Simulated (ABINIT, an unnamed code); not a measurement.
## Ag (Silver): electron-phonon coupling

Wanted: the coupling constant λ of Ag (Silver) at ambient pressure.

Program: ABINIT 10.8.3. Level of theory: DFT PBE, scalar-relativistic, plane waves, PseudoDojo norm-conserving pseudopotentials. Results are calculated unless marked as measured.

This is a report of a sequence of runs, with most program output left out.

## Step 1: The starting structure

It takes space group Fm-3m (No. 225, cubic). The conventional cell has a = 4.085 Å, b = 4.085 Å, c = 4.085 Å, α = 90.00°, β = 90.00°, γ = 90.00°. Nearest to Ag lie 12 Ag at 2.89 Å.

## Step 2: A first look

A first run with smearing and empty bands tells whether the crystal has a gap, which decides between fixed occupations and smearing later on.

probe.abi

```
# ground state
tolvrs 1.0d-08
prtden 1
prtwf 1

# basis, mesh and filling
ecut 37.0
ngkpt 8 8 8
nshiftk 1
shiftk 0.0 0.0 0.0
istwfk *1
occopt 7
tsmear 0.005
nband 16
nstep 100
diemac 9.0
prtebands 0
prtgsr 0

# cell and atoms
acell 3*1.0 Angstrom
rprim 
    0.0 2.04275 2.04275
    2.04275 0.0 2.04275
    2.04275 2.04275 0.0
ntypat 1
znucl 47
natom 1
typat 1
xred 
    0.0 0.0 0.0
pp_dirpath "./pseudo"
pseudos "Ag.upf"
```

Run with:

```bash
$ OMP_NUM_THREADS=1 mpirun -n 16 abinit probe.abi > probe.log
```

It took 2.4 s on 16 MPI ranks of Arm Neoverse V2, shared host.

Read from the output:

| Property | Result |
| --- | --- |
| volume per atom | 17.05 Å³ |
| pressure | 3.369 GPa |
| gap on the k-mesh | 0 eV |

No gap opens on this mesh, so smearing is kept; the printed pressure holds the stress of the finite basis too.

## Step 3: Relaxation

The harmonic expansion needs vanishing forces, and a free crystal bears no stress, so cell and atoms are brought to rest. Stress is more sensitive to the basis than forces are: the last 3 Ha under the cutoff are smoothed with ecutsm, and the cutoff is raised above that of the later runs.

relax.abi

```
# relaxation
ionmov 2
optcell 2
dilatmx 1.08
ntime 40
tolmxf 1.0d-05
tolvrs 1.0d-14
prtwf 0
prtden 0
chksymtnons 0

# basis, mesh and filling
ecut 46.0
ecutsm 3.0
ngkpt 16 16 16
nshiftk 1
shiftk 0.0 0.0 0.0
istwfk *1
occopt 7
tsmear 0.01
nband 16
nstep 100
diemac 1000000.0
prtebands 0
prtgsr 0

# cell and atoms
acell 3*1.0 Angstrom
rprim 
    0.0 2.04275 2.04275
    2.04275 0.0 2.04275
    2.04275 2.04275 0.0
ntypat 1
znucl 47
natom 1
typat 1
xred 
    0.0 0.0 0.0
pp_dirpath "./pseudo"
pseudos "Ag.upf"
```

Run with:

```bash
$ OMP_NUM_THREADS=1 mpirun -n 16 abinit relax.abi > relax.log
```

The job ended after 51 s (16 MPI ranks; 14 min of CPU time).

The steps of the relaxation:

```tsv
step	energy less that of the first step (eV)	largest force (eV/Å)	volume (Å³)
1	0.0000	0.0000	17.05
2	-0.0060	0.0000	17.30
3	-0.0111	0.0000	17.79
4	-0.0111	0.0000	17.84
5	-0.0111	0.0000	17.84
```

```tsv
conventional cell, symmetrised	before	after	change
a (Å)	4.085	4.148	+1.5 %
b (Å)	4.085	4.148	+1.5 %
c (Å)	4.085	4.148	+1.5 %
volume (Å³/atom)	17.05	17.84	+4.6 %
```

The relaxed structure:

```xyz
1
Lattice="0.0000 2.0739 2.0739 2.0739 0.0000 2.0739 2.0739 2.0739 0.0000" Properties=species:S:1:pos:R:3 pbc="T T T"
Ag    0.0000    0.0000    0.0000
```

Numbers from this step:

| Item | Value |
| --- | --- |
| volume per atom | 17.84 Å³ |
| pressure | 8.60e-5 GPa |

The volume changes by +4.6 % in this run and stands +4.6 % from the first cell.

## Step 4: Ground state

The response is built on these wavefunctions, so the potential is converged far more tightly than an energy would need. Smearing stays on, as the first look found no gap above 0.3 eV.

gs.abi

```
# ground state
tolvrs 1.0d-16
prtden 1
prtwf 1

# basis, mesh and filling
ecut 37.0
ngkpt 16 16 16
nshiftk 1
shiftk 0.0 0.0 0.0
istwfk *1
occopt 7
tsmear 0.01
nband 16
nstep 100
diemac 1000000.0
prtebands 0
prtgsr 0

# cell and atoms
acell 3*1.0 Angstrom
rprim 
    0.0 2.07390789 2.07390789
    2.07390789 0.0 2.07390789
    2.07390789 2.07390789 0.0
ntypat 1
znucl 47
natom 1
typat 1
xred 
    0.0 0.0 0.0
pp_dirpath "./pseudo"
pseudos "Ag.upf"
```

Run with:

```bash
$ OMP_NUM_THREADS=1 mpirun -n 16 abinit gs.abi > gs.log
```

Elapsed: 5.8 s, on 16 MPI ranks; 90 s of CPU time.

Read from the output:

```yaml
pressure: -1.824 GPa
```

The cell stands at -1.8 GPa: the relaxation ran with a smoothed and higher cutoff, and the difference is a stress of the finite basis.

## Step 5: Linear response at Γ

At q = 0 one unit cell holds all displacements. The response is solved for single atoms along the cell's directions, and symmetry skips those that follow from others. The crystal is treated as a metal, which screens a static field, so no field response is asked.

dfpt_gamma.abi

```

# common to the responses
getwfk_filepath "gso_WFK"
kptopt 2
nqpt 1
qpt 0.0 0.0 0.0
asr 0
chneut 0

# displacements
rfphon 1
rfatpol 1 1
rfdir 1 1 1
tolvrs 1.0d-10
prtwf 0
prtpot 1

# basis, mesh and filling
ecut 37.0
ngkpt 16 16 16
nshiftk 1
shiftk 0.0 0.0 0.0
istwfk *1
occopt 7
tsmear 0.01
nband 16
nstep 100
diemac 1000000.0
prtebands 0
prtgsr 0

# cell and atoms
acell 3*1.0 Angstrom
rprim 
    0.0 2.07390789 2.07390789
    2.07390789 0.0 2.07390789
    2.07390789 2.07390789 0.0
ntypat 1
znucl 47
natom 1
typat 1
xred 
    0.0 0.0 0.0
pp_dirpath "./pseudo"
pseudos "Ag.upf"
```

Run with:

```bash
$ OMP_NUM_THREADS=1 mpirun -n 16 abinit dfpt_gamma.abi > dfpt_gamma.log
```

Elapsed: 15 s, on 16 MPI ranks.

With one atom there are acoustic modes alone, which should vanish; they come out at 1.56 cm⁻¹ in size, the error that the sum rule removes later.

## Step 6: Linear response on the mesh

Linear response treats each wavevector of the 4×4×4 mesh in the unit cell; the first-order potentials are kept for the electron-phonon matrix elements.

dfpt_q.abi

```
ndtset 7

# wavevectors
qpt1 0.25 0.0 0.0
qpt2 0.5 0.0 0.0
qpt3 0.25 0.25 0.0
qpt4 0.5 0.25 0.0
qpt5 -0.25 0.25 0.0
qpt6 0.5 0.5 0.0
qpt7 -0.25 0.5 0.25

# displacements
getwfk_filepath "gso_WFK"
getwfq_filepath "gso_WFK"
kptopt 3
nqpt 1
rfphon 1
rfatpol 1 1
rfdir 1 1 1
tolvrs 1.0d-10
prtwf 0
prtpot 1

# basis, mesh and filling
ecut 37.0
ngkpt 16 16 16
nshiftk 1
shiftk 0.0 0.0 0.0
istwfk *1
occopt 7
tsmear 0.01
nband 16
nstep 100
diemac 1000000.0
prtebands 0
prtgsr 0

# cell and atoms
acell 3*1.0 Angstrom
rprim 
    0.0 2.07390789 2.07390789
    2.07390789 0.0 2.07390789
    2.07390789 2.07390789 0.0
ntypat 1
znucl 47
natom 1
typat 1
xred 
    0.0 0.0 0.0
pp_dirpath "./pseudo"
pseudos "Ag.upf"
```

Run with:

```bash
$ OMP_NUM_THREADS=1 mpirun -n 16 abinit dfpt_q.abi > dfpt_q.log
```

Wall time 19 min (16 MPI ranks).

Numbers from this step:

```
lowest mode on the q mesh (acoustic ones at the zone centre apart) : 48.69 cm⁻¹
```

Frequencies (cm⁻¹) before the sum rule at the irreducible wavevectors but Γ, which is solved apart; negative means imaginary. Frequencies by wavevector:

```tsv
q (fractions)	star	mode 1	mode 2	mode 3
0.25 0 0	8	48.69	48.69	114.7
0.5 0 0	4	70.62	70.62	158.2
0.25 0.25 0	6	73.82	73.82	116
0.5 0.25 0	24	88.58	102.4	145.8
-0.25 0.25 0	12	69.28	103.7	136.7
0.5 0.5 0	3	105	105	155.6
-0.25 0.5 0.25	6	100.1	129.3	129.3
```

## Step 7: Dispersion

anaddb transforms the dynamical matrices to force constants and back along the path; points of the mesh come back as solved, but for the sum rule and, in polar crystals, the LO-TO term at Γ; the rest is interpolation.

anaddb.abi

```
ddb_filepath "all_DDB"
output_file "anaddb.abo"
outdata_prefix "anaddb"
ifcflag 1
ngqpt 4 4 4
nqshft 1
q1shft 0.0 0.0 0.0
asr 1
chneut 0
dipdip 0
dipquad 0
quadquad 0
enunit 0
eivec 0
nph1l 62
qph1l 
    0.0 0.0 0.0 1.0
    0.05 0.0 0.05 1.0
    0.1 0.0 0.1 1.0
    0.15 0.0 0.15 1.0
    0.2 0.0 0.2 1.0
    0.25 0.0 0.25 1.0
    0.3 0.0 0.3 1.0
    0.35 0.0 0.35 1.0
    0.4 0.0 0.4 1.0
    0.45 0.0 0.45 1.0
    0.5 0.0 0.5 1.0
    0.5125 0.025 0.5125 1.0
    0.525 0.05 0.525 1.0
    0.5375 0.075 0.5375 1.0
    0.55 0.1 0.55 1.0
    0.5625 0.125 0.5625 1.0
    0.575 0.15 0.575 1.0
    0.5875 0.175 0.5875 1.0
    0.6 0.2 0.6 1.0
    0.6125 0.225 0.6125 1.0
    0.625 0.25 0.625 1.0
    0.375 0.375 0.75 1.0
    0.3375 0.3375 0.675 1.0
    0.3 0.3 0.6 1.0
    0.2625 0.2625 0.525 1.0
    0.225 0.225 0.45 1.0
    0.1875 0.1875 0.375 1.0
    0.15 0.15 0.3 1.0
    0.1125 0.1125 0.225 1.0
    0.075 0.075 0.15 1.0
    0.0375 0.0375 0.075 1.0
    0.0 0.0 0.0 1.0
    0.05 0.05 0.05 1.0
    0.1 0.1 0.1 1.0
    0.15 0.15 0.15 1.0
    0.2 0.2 0.2 1.0
    0.25 0.25 0.25 1.0
    0.3 0.3 0.3 1.0
    0.35 0.35 0.35 1.0
    0.4 0.4 0.4 1.0
    0.45 0.45 0.45 1.0
    0.5 0.5 0.5 1.0
    0.5 0.475 0.525 1.0
    0.5 0.45 0.55 1.0
    0.5 0.425 0.575 1.0
    0.5 0.4 0.6 1.0
    0.5 0.375 0.625 1.0
    0.5 0.35 0.65 1.0
    0.5 0.325 0.675 1.0
    0.5 0.3 0.7 1.0
    0.5 0.275 0.725 1.0
    0.5 0.25 0.75 1.0
    0.5 0.225 0.725 1.0
    0.5 0.2 0.7 1.0
    0.5 0.175 0.675 1.0
    0.5 0.15 0.65 1.0
    0.5 0.125 0.625 1.0
    0.5 0.1 0.6 1.0
    0.5 0.075 0.575 1.0
    0.5 0.05 0.55 1.0
    0.5 0.025 0.525 1.0
    0.5 0.0 0.5 1.0
```

mrgddb.in

```
all_DDB
merged
8
dfpt_gammao_DDB
dfpt_qo_DS1_DDB
dfpt_qo_DS2_DDB
dfpt_qo_DS3_DDB
dfpt_qo_DS4_DDB
dfpt_qo_DS5_DDB
dfpt_qo_DS6_DDB
dfpt_qo_DS7_DDB
```

Run with:

```bash
$ mrgddb < mrgddb.in > mrgddb.log
$ OMP_NUM_THREADS=1 anaddb anaddb.abi > anaddb.log
```

The job ended after 0.58 s (1 thread).

Read from the output:

* lowest frequency on the path: 0 cm⁻¹

Anaddb. The phonon branches at the labelled points (cm⁻¹):

```tsv
point	branch 1	branch 2	branch 3
Γ	0	0	0
halfway	74	74	116
X	105	105	156
halfway	102	109	152
U	94	121	141
jump to K	94	121	141
halfway	53	80	124
Γ	0	0	0
halfway	49	49	115
L	71	71	158
halfway	83	104	147
W	100	129	129
halfway	102	111	148
X	105	105	156
```

All branches are real along the path.

## Step 8: Density of states

Sums over the zone need many more wavevectors than were solved, so the interpolation is sampled on a dense mesh.

anaddb.abi

```
ddb_filepath "all_DDB"
output_file "anaddb.abo"
outdata_prefix "anaddb"
ifcflag 1
ngqpt 4 4 4
nqshft 1
q1shft 0.0 0.0 0.0
asr 1
chneut 0
dipdip 0
dipquad 0
quadquad 0
prtdos 2
ng2qpt 19 19 19
dosdeltae 4.5563e-06
ntemper 11
temperinc 100.0
tempermin 0.0
```

Run with:

```bash
$ OMP_NUM_THREADS=1 anaddb anaddb.abi > anaddb.log
```

The job ended after 0.67 s (1 thread).

Numbers from this step:

```
share of modes beyond 3i cm⁻¹ on the dense interpolated mesh : 0
zero-point energy per atom                                   : 18.98 meV
heat capacity at 300 K                                       : 24.41 J/(mol atoms K)
vibrational entropy at 300 K                                 : 44.41 J/(mol atoms K)
```

Tetrahedra. Phonon density of states against wavenumber; read off at these points:

```tsv
wavenumber (cm⁻¹)	phonon density of states (1/cm⁻¹/cell)
0.0	0
5.0	3.0e-5
10.0	1.3e-4
15.0	6.3e-4
20.0	0.00105
25.0	0.00201
30.0	0.00266
35.0	0.00394
40.0	0.00508
45.0	0.00677
50.0	0.00867
55.0	0.0111
60.0	0.0148
65.0	0.0192
70.0	0.0282
75.0	0.0350
80.0	0.0366
85.0	0.0379
90.0	0.0391
95.0	0.0399
98.0	0.0407
100.0	0.0365
105.0	0.0244
110.0	0.0237
115.0	0.0219
120.0	0.0191
125.0	0.0137
130.0	0.00838
135.0	0.0268
140.0	0.0483
145.0	0.0560
150.0	0.0239
155.0	0.00808
160.0	0
```

Harmonic thermodynamic functions per atom, summed over the density of states scaled to three modes an atom; melting is ignored. Thermodynamic functions:

```tsv
T (K)	F_vib (meV/atom)	S (J/mol-atom/K)	C_V (J/mol-atom/K)
0	18.98	0	0
50	17.86	7.032	13.01
100	10.99	19.01	20.71
200	-17.56	34.62	23.76
300	-58.83	44.41	24.41
400	-108.7	51.46	24.64
500	-165	56.98	24.75
600	-226.4	61.49	24.81
700	-292.2	65.32	24.84
800	-361.7	68.64	24.87
900	-434.4	71.57	24.88
1000	-509.9	74.19	24.89
```

At 300 K the heat capacity has reached 98 % of the Dulong-Petit value.

## Step 9: Levels on a dense mesh

The coupling is a sum over pairs of states at the Fermi level and needs a much denser mesh than the density does.

nscf.abi

```
# bands on a dense mesh
iscf -2
getden_filepath "gso_DEN"
tolwfr 1.0d-16
nbdbuf 2
prtwf 1

# basis, mesh and filling
ecut 37.0
ngkpt 32 32 32
nshiftk 1
shiftk 0.0 0.0 0.0
istwfk *1
occopt 7
tsmear 0.01
nband 16
nstep 100
diemac 1000000.0
prtebands 0
prtgsr 0

# cell and atoms
acell 3*1.0 Angstrom
rprim 
    0.0 2.07390789 2.07390789
    2.07390789 0.0 2.07390789
    2.07390789 2.07390789 0.0
ntypat 1
znucl 47
natom 1
typat 1
xred 
    0.0 0.0 0.0
pp_dirpath "./pseudo"
pseudos "Ag.upf"
```

Run with:

```bash
$ OMP_NUM_THREADS=1 mpirun -n 16 abinit nscf.abi > nscf.log
```

Wall time 15 s (16 MPI ranks).

## Step 10: Electron-phonon sums

The double-delta sum over the Fermi surface is done by tetrahedra, which need no width.

eph.abi

```
# electron-phonon driver
optdriver 7
eph_task 1
getwfk_filepath "nscfo_WFK"
getddb_filepath "all_DDB"
getdvdb_filepath "all_DVDB"
ddb_ngqpt 4 4 4
eph_intmeth 2
eph_fsewin 0.15
symdynmat 0
dipdip 0
dipquad 0
quadquad 0
ph_ngqpt 12 12 12
ph_nqshift 1
ph_qshift 0.0 0.0 0.0
ph_intmeth 1
ph_smear 3.0 meV
ph_ndivsm 8
ph_nqpath 3
ph_qpath 
    0.0 0.0 0.0
    0.5 0.0 0.5
    0.625 0.25 0.625
prtphdos 0

# basis, mesh and filling
ecut 37.0
ngkpt 32 32 32
nshiftk 1
shiftk 0.0 0.0 0.0
istwfk *1
occopt 7
tsmear 0.01
nband 16
nstep 100
diemac 1000000.0
prtebands 0
prtgsr 0

# cell and atoms
acell 3*1.0 Angstrom
rprim 
    0.0 2.07390789 2.07390789
    2.07390789 0.0 2.07390789
    2.07390789 2.07390789 0.0
ntypat 1
znucl 47
natom 1
typat 1
xred 
    0.0 0.0 0.0
pp_dirpath "./pseudo"
pseudos "Ag.upf"
```

Run with:

```bash
$ mrgdv merge all_DVDB dfpt_gammao_POT1 dfpt_qo_DS1_POT1 dfpt_qo_DS1_POT2 dfpt_qo_DS2_POT1 dfpt_qo_DS2_POT2 dfpt_qo_DS3_POT1 dfpt_qo_DS4_POT1 dfpt_qo_DS4_POT2 dfpt_qo_DS4_POT3 dfpt_qo_DS5_POT1 dfpt_qo_DS5_POT3 dfpt_qo_DS6_POT1 dfpt_qo_DS7_POT1 dfpt_qo_DS7_POT2
$ OMP_NUM_THREADS=1 mpirun -n 16 abinit eph.abi > eph.log
```

The job ended after 30 s (16 MPI ranks).

Numbers from this step:

| Property | Result |
| --- | --- |
| electron-phonon coupling constant | 0.1328 |
| density of states at the Fermi level | 0.2775 states/eV/cell |
| logarithmic mean frequency weighted by the coupling | 146.1 K |

Couplings of single modes at the solved wavevectors; frequencies and widths converted from Hartree. Mode couplings:

```tsv
q (fractions)	mode	frequency (cm⁻¹)	lambda	linewidth (GHz)
0.25 0 0	1	48.7	0.0518	0.4
0.25 0 0	2	48.7	0.0518	0.4
0.25 0 0	3	114.7	0.0485	2.07
0.5 0 0	1	70.6	0.0172	0.28
0.5 0 0	2	70.6	0.0172	0.28
0.5 0 0	3	158.2	0.0358	2.9
0.25 0.25 0	1	73.8	0.026	0.46
0.25 0.25 0	2	73.8	0.026	0.46
0.25 0.25 0	3	116	0.1143	4.98
0.5 0.25 0	1	88.6	0.0384	0.97
0.5 0.25 0	2	102.4	0.0693	2.36
0.5 0.25 0	3	145.7	0.0332	2.29
-0.25 0.25 0	1	69.3	1.00e-4	0
-0.25 0.25 0	2	103.7	0.0443	1.54
-0.25 0.25 0	3	136.7	0.0493	2.98
0.5 0.5 0	1	105	0.002	0.07
0.5 0.5 0	2	105	0.002	0.07
0.5 0.5 0	3	155.6	0.0346	2.72
-0.25 0.5 0.25	1	100.1	0.1186	3.85
-0.25 0.5 0.25	2	129.3	0.0556	3.01
-0.25 0.5 0.25	3	129.3	0.0556	3.01
```

ω_log is not in the output file: it is worked out here from the mode couplings with the weights of the stars. The run also writes an interpolated α²F; it is smeared by 3 meV, which distorts soft spectra, and is not used here.

λ sums to 0.13 on the q mesh, where the acoustic modes at Γ count as zero; the strongest single coupling, 0.12, is that of mode 1 at q = (-0.25 0.5 0.25) (the Gaussian sums give totals of 0.15 and 0.14).

## Step 11: Electron-phonon sums

The same sum with Gaussians of 0.14 eV shows how far λ hangs on the way of summing.

eph.abi: that of step 10 with these lines changed.

```diff
@@ -7,3 +7,4 @@
 ddb_ngqpt 4 4 4
-eph_intmeth 2
+eph_intmeth 1
+eph_fsmear 0.005
 eph_fsewin 0.15
```

Run with:

```bash
$ OMP_NUM_THREADS=1 mpirun -n 16 abinit eph.abi > eph.log
```

Wall time 1.7 min (16 MPI ranks).

This step gave:

- electron-phonon coupling constant: 0.1538
- logarithmic mean frequency weighted by the coupling: 145.4 K

Couplings of single modes at the solved wavevectors; frequencies and widths converted from Hartree. Mode couplings:

```tsv
q (fractions)	mode	frequency (cm⁻¹)	lambda	linewidth (GHz)
0.25 0 0	1	48.7	0.0607	0.47
0.25 0 0	2	48.7	0.0607	0.47
0.25 0 0	3	114.7	0.0366	1.56
0.5 0 0	1	70.6	0.0148	0.24
0.5 0 0	2	70.6	0.0148	0.24
0.5 0 0	3	158.2	0.017	1.38
0.25 0.25 0	1	73.8	0.0253	0.45
0.25 0.25 0	2	73.8	0.0253	0.45
0.25 0.25 0	3	116	0.0833	3.63
0.5 0.25 0	1	88.6	0.0516	1.31
0.5 0.25 0	2	102.4	0.0845	2.87
0.5 0.25 0	3	145.7	0.0402	2.77
-0.25 0.25 0	1	69.3	0.008	0.12
-0.25 0.25 0	2	103.7	0.0485	1.69
-0.25 0.25 0	3	136.7	0.0686	4.16
0.5 0.5 0	1	105	0.0075	0.27
0.5 0.5 0	2	105	0.0075	0.27
0.5 0.5 0	3	155.6	0.0719	5.65
-0.25 0.5 0.25	1	100.1	0.1457	4.73
-0.25 0.5 0.25	2	129.3	0.0602	3.26
-0.25 0.5 0.25	3	129.3	0.0602	3.26
```

ω_log is not in the output file: it is worked out here from the mode couplings with the weights of the stars. The run also writes an interpolated α²F; it is smeared by 3 meV, which distorts soft spectra, and is not used here.

λ sums to 0.15 on the q mesh, where the acoustic modes at Γ count as zero, against 0.13 by tetrahedra; the strongest single coupling, 0.15, is that of mode 1 at q = (-0.25 0.5 0.25).

(Continued in part 2 of 2.)

[Host names and launcher messages were left out of these logs when they were recorded.]

[Logs are printed without paths, hosts, clocks, repeated set-up lines and the standing remarks that a program may print on its own settings, such as how far it seeks lower states.]

[Hosts, paths, dates, database ids (printed as entryN), source tags and the programs' standing remarks are cut or masked in the printed files.]
